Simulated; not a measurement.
# Where V_Zn puts its levels in the gap of ZnSe (F-43m), part 2 of 2

Aim: at which Fermi levels does V_Zn in ZnSe (F-43m) change its charge? The model is a cell of 54 host atoms with 1 Zn taken out.

Place-levels on r2SCAN runs: charge-transition levels and formation energies with image-charge correction and potential alignment at the atomic sites; PAW set soft_1.

So far. Step 3 (place-levels, r2SCAN): Under r2SCAN the gap is 1.86 eV, (+1/0) -0.04 (outside the gap) (with band filling), (0/−1) 0.15, (−1/−2) 0.54 eV.

**3. place-levels, r2SCAN (continued)**

Levels between the charges placed, in eV above the valence top:

```
        gap (eV)  (+1/0)  (0/−1)  (−1/−2)
r2SCAN      1.86   -0.04    0.15     0.54
```

Corrections by state:

| charge | moment (μB) | image terms and alignment (eV) | band filling (eV) | ε used | over the lowest of its charge, as the program ranks them, band filling apart (eV) |
| --- | --- | --- | --- | --- | --- |
| +1 | 1.0 | -0.211 | -0.142 | 10.54 | 0.000 |
| 0 | 0.0 | 0.000 | - | - | 0.000 |
| −1 | 1.0 | 0.417 | - | 10.54 | 0.000 |
| −2 | 0.0 | 1.076 | - | 10.54 | 0.000 |
| +1 | 3.0 | -0.178 | - | 10.54 | 0.128 |
| 0 | 2.0 | 0.000 | - | - | 0.041 |

The charged structures listed were also run neutral, and place-levels reads from each pair, by the potential or the spins, how wide the charge is by which they differ; that can be the carrier of either run.

```csv
charge,rms radius (Å),spread where it is widest against the cell (Å),wide from (Å),reading
+1,3.1,1.80,1.70,wide
−1,5.1,2.96,1.70,wide
−2,4.5,2.59,1.70,wide
```

The neutral runs of these pairs need not share the spin of the lowest neutral state, and very wide values only mean spread over the cell.

From the program's caveats on the states, each cut to its opening words:

- charge +1 (1 μB): it parts from the run at its places by a charge that spreads by about 1.8 Å along one vector (1.7 Å or more is wide), by the spins about the atoms, where the [...]
- charge +1 (1 μB): a band-filling correction moves a carrier to the host's band edge, which changes its energy by -0.142 eV
- charge +1 (1 μB): its alignment with the host at atomic sites is doubtful: the mean over the far sites moves by -0.1430 eV from their farther parts to their nearer, more than [...]
- charge +1 (1 μB): the host's ions (past the first shell or, of a walk that freed a part, those that it held) aren't shown at rest: they stand up to 0.135 Å off their sites, 2.42 [...]
- charge +1 (1 μB), −1 (1 μB), +1 (3 μB), 0 (2 μB): flagged: stability check not made
- charge 0: its alignment with the host at atomic sites is doubtful: the mean over the far sites moves by -0.0768 eV from their farther parts to their nearer, more than [...]
- charge −1 (1 μB): it parts from the run at its places by a charge that spreads by about 3 Å along one vector (1.7 Å or more is wide), by its potential at epsilon 7.48, taken for [...]
- charge −2: it parts from the run at its places by a charge that spreads by about 2.6 Å along one vector (1.7 Å or more is wide), by its potential at epsilon 7.48, taken [...]
- charge +1 (3 μB): it parts from the run at its places by a charge that spreads by about 1.9 Å along one vector (1.7 Å or more is wide), by its potential at epsilon 7.48, taken [...]
- charge +1 (3 μB): the host's ions (past the first shell or, of a walk that freed a part, those that it held) aren't shown at rest: they stand up to 0.062 Å off their sites, 0.91 [...]
- charge +1 (3 μB): its moments are held at its close (magnetization.spin_locking), by a field of 0.095 eV a Bohr magneton, and its energy and levels are of the state that this [...]
- charge 0 (2 μB): its alignment with the host at atomic sites is doubtful: the mean over the far sites moves by -0.1442 eV from their farther parts to their nearer, more than [...]
- charge 0 (2 μB): its moments are held at its close (magnetization.spin_locking), by a field of 0.044 eV a Bohr magneton, and its energy and levels are of the state that this [...]

The host's formation energy from the elements is -0.850 eV per atom; it sets how far the chemical potentials can move.

Limit set by the element alone; other compounds of these elements are not counted. Chemical potentials from the elements' reference states: Se 0.00 eV, Zn -1.70 eV. Formation energy by charge state (Se-rich; gap 1.86 eV):

| charge | at valence top (eV) | at conduction bottom (eV) | correction included (eV) |
| --- | --- | --- | --- |
| +1 | 2.08 | 3.95 | -0.35 |
| 0 | 2.05 | 2.05 | 0.00 |
| −1 | 2.20 | 0.33 | 0.42 |
| −2 | 2.74 | -0.99 | 1.08 |

(Fermi level (eV), lowest formation energy (eV)): (0.00, 2.05), (0.17, 2.03), (0.34, 1.86), (0.51, 1.69), (0.68, 1.39), (0.85, 1.05), (1.02, 0.71), (1.19, 0.37), (1.35, 0.03), (1.52, -0.31), (1.69, -0.65), (1.86, -0.99)

Limit set by the element alone; other compounds of these elements are not counted. Chemical potentials from the elements' reference states: Zn 0.00 eV, Se -1.70 eV. Formation energy by charge state (Zn-rich; gap 1.86 eV):

| charge | at valence top (eV) | at conduction bottom (eV) | correction included (eV) |
| --- | --- | --- | --- |
| +1 | 3.78 | 5.65 | -0.35 |
| 0 | 3.75 | 3.75 | 0.00 |
| −1 | 3.90 | 2.03 | 0.42 |
| −2 | 4.44 | 0.71 | 1.08 |

Fermi level (eV), lowest formation energy (eV) and a bar from the least value:
```
     0.00       3.75 ##############################
     0.17       3.73 ##############################
     0.34       3.56 ############################
     0.51       3.39 ##########################
     0.68       3.08 #######################
     0.85       2.75 ####################
     1.02       2.40 #################
     1.19       2.07 #############
     1.35       1.73 ##########
     1.52       1.39 #######
     1.69       1.05 ###
     1.86       0.71
```

**4. Levels against the band edges, PBEsol**

PBEsol on the same structure is run to see how far the result rests on the functional, though not on the errors that semilocal functionals share.

File qm2.pbesol/input.yaml:

```yaml
crystal:
  checkpoint: "../qm2.relax.run"
  host: checkpoint
total_charge: -2
basis:
  ecutwfc: 420
  xc_grid: 2
hamiltonian:
  xc: pbesol
  pseudopotentials: { kind: paw, paw: { folder: soft_1 }, xc_functional: pbe }
kpoints:
  mp_grid: { grid: [2, 2, 2], shift: [0.5, 0.5, 0.5] }
scf:
  occupations: { method: fermi_dirac, width: 0.01 }
  max_iter: 100
output:
  forces: true
  eigenvalues: true
  charged_corrections:
    epsilon: 7.48
    static_epsilon: 10.54
    defect_position: [0.333333, 0.666667, 0.666667]
checkpoint:
  write: "../qm2.pbesol.run"
  compress: false
  write_wavefunctions: false
  write_every: 100000
```

Wall time 4 s (1 × NVIDIA H100 80GB HBM3 with 6 threads of AMD EPYC 7R13 (Zen 3), shared host); peak memory 1.4 GiB; 8.4 s of CPU time.

File levels.pbesol.yaml:

```yaml
host:
  run: host.pbesol.run
states: [qm2.pbesol.run, qm1_M1.pbesol.run, q0.pbesol.run, q0_M2.pbesol.run, qp1_M1.pbesol.run, qp1_M3.pbesol.run]
geometry_from:
  qm2.pbesol.run: qm2.relax.run
  qm1_M1.pbesol.run: qm1_M1.relax_smeared.run
  q0.pbesol.run: q0.relax_smeared.run
  q0_M2.pbesol.run: q0_M2.relax.run
  qp1_M1.pbesol.run: qp1_M1.relax.run
  qp1_M3.pbesol.run: qp1_M3.relax.run
  host.pbesol.run: host.relax.run
chemical_potentials:
  Zn:
    energy: -3280.905506
    dataset: "<sha256 of the dataset>"
```

Command:

```console
$ dft place-levels levels.pbesol.yaml -- --threads 6 --pin off --max-ram 37683MiB
```

Numbers of over 12 decimals in the logs are rounded to 6 here.

What it wrote:

```text
[...]
(0/-1) 0.146 eV above the valence edge, 1.021 eV under the conduction edge
(-1/-2) 0.479 eV above the valence edge, 0.687 eV under the conduction edge
formation energy of charge +1: +3.334 eV with the Fermi level at the valence edge
formation energy of charge 0: +3.309 eV with the Fermi level at the valence edge
formation energy of charge -1: +3.455 eV with the Fermi level at the valence edge
formation energy of charge -2: +3.934 eV with the Fermi level at the valence edge
  edges by pbesol, gap 1.167 eV; the host is sampled to repeats of 24.03 Å
[... the lines on each state left out ...]
```

It took 0.35 s on 6 threads.

Under PBEsol the gap is 1.17 eV, (+1/0) -0.03 (outside the gap) (with band filling), (0/−1) 0.15, (−1/−2) 0.48 eV; the stage before (r2SCAN) gave a gap of 1.86 eV and levels within 0.06 eV of these.

**5. Side by side**

Levels between neighbouring charges, in eV above each run's own valence top:

```
                                                 gap (eV)  (+1/0)  (0/−1)  (−1/−2)  GPU time a state at this stage (restarts are quicker than cold starts)
                     r2SCAN, 2×2×2 shifted mesh      1.86   -0.04    0.15     0.54                                                                    28 s
PBEsol on r2SCAN structures, 2×2×2 shifted mesh      1.17   -0.03    0.15     0.48                                                                   6.9 s
```

**6. Outcome**

| Quantity | Value |
| --- | --- |
| gap of the host | 1.86 eV (r2SCAN) |
| level (plus 1/0) | 0.04 eV below the valence top (-0.18 eV above the valence top without the band-filling term) |
| level (0/minus 1) | 0.15 eV above the valence top |
| level (minus 1/minus 2) | 0.54 eV above the valence top |
| lowest of the charges placed, just above the valence top (0.02 eV) | 0 |
| lowest of the charges placed, just below the conduction bottom (0.02 eV) | −2 |
| lowest formation energy at mid-gap of the charges run, Se-rich | 0.88 eV |
| lowest formation energy at mid-gap of the charges run, Zn-rich | 2.58 eV |

What this shows: Of the charges placed (−2, −1, 0 and +1), the lowest changes at 0.15 eV (0/−1) and 0.54 eV (−1/−2) above the valence top, in a gap of 1.86 eV. (0/−1) and (−1/−2) lie nearer to a band edge than the share of the finite-size correction in them (0.42 and 0.66 eV), and that correction holds for a localised charge alone. (0/−1) lies 0.15 eV from a band edge, less than the doubt on such levels. Charges below −2 were not placed, so these runs say nothing of levels that involve them. States placed: +1 at 1 μB and 3 μB; 0 at 0 μB and 2 μB; −1 at 1 μB; −2 at 0 μB. Other spin states or structures, where not listed, weren't placed. The program finds carriers beyond a band edge of the host and adds a band-filling term at charge +1 (-0.14 eV); steps to such a charge show no bound level, and a defect level inside a band would be read the same way. The program doubts the alignment of potentials for at least one state, a sign that the cell is small. What this leaves open: r2SCAN makes the gap too small and tends to spread out bound carriers; force components of up to 0.25 eV/Å remain in a run at the final settings.

[Logs are printed without paths, hosts, clocks, repeated set-up lines and the standing remarks that a program may print on its own settings, such as how far it seeks lower states.]

[Hosts, paths, dates, database ids (printed as entryN), source tags and the programs' standing remarks are cut or masked in the printed files.]

[Where a table of states has a column of steps, it counts the stored structures, which are thinned; the runs took as many ionic steps or more.]

[A defect's name tells the site on which it was built; relaxed atoms can leave that site.]

[For some hosts the program warned that the k-mesh of the response run may be too coarse for force constants and the static dielectric constant; such warnings are not shown here.]
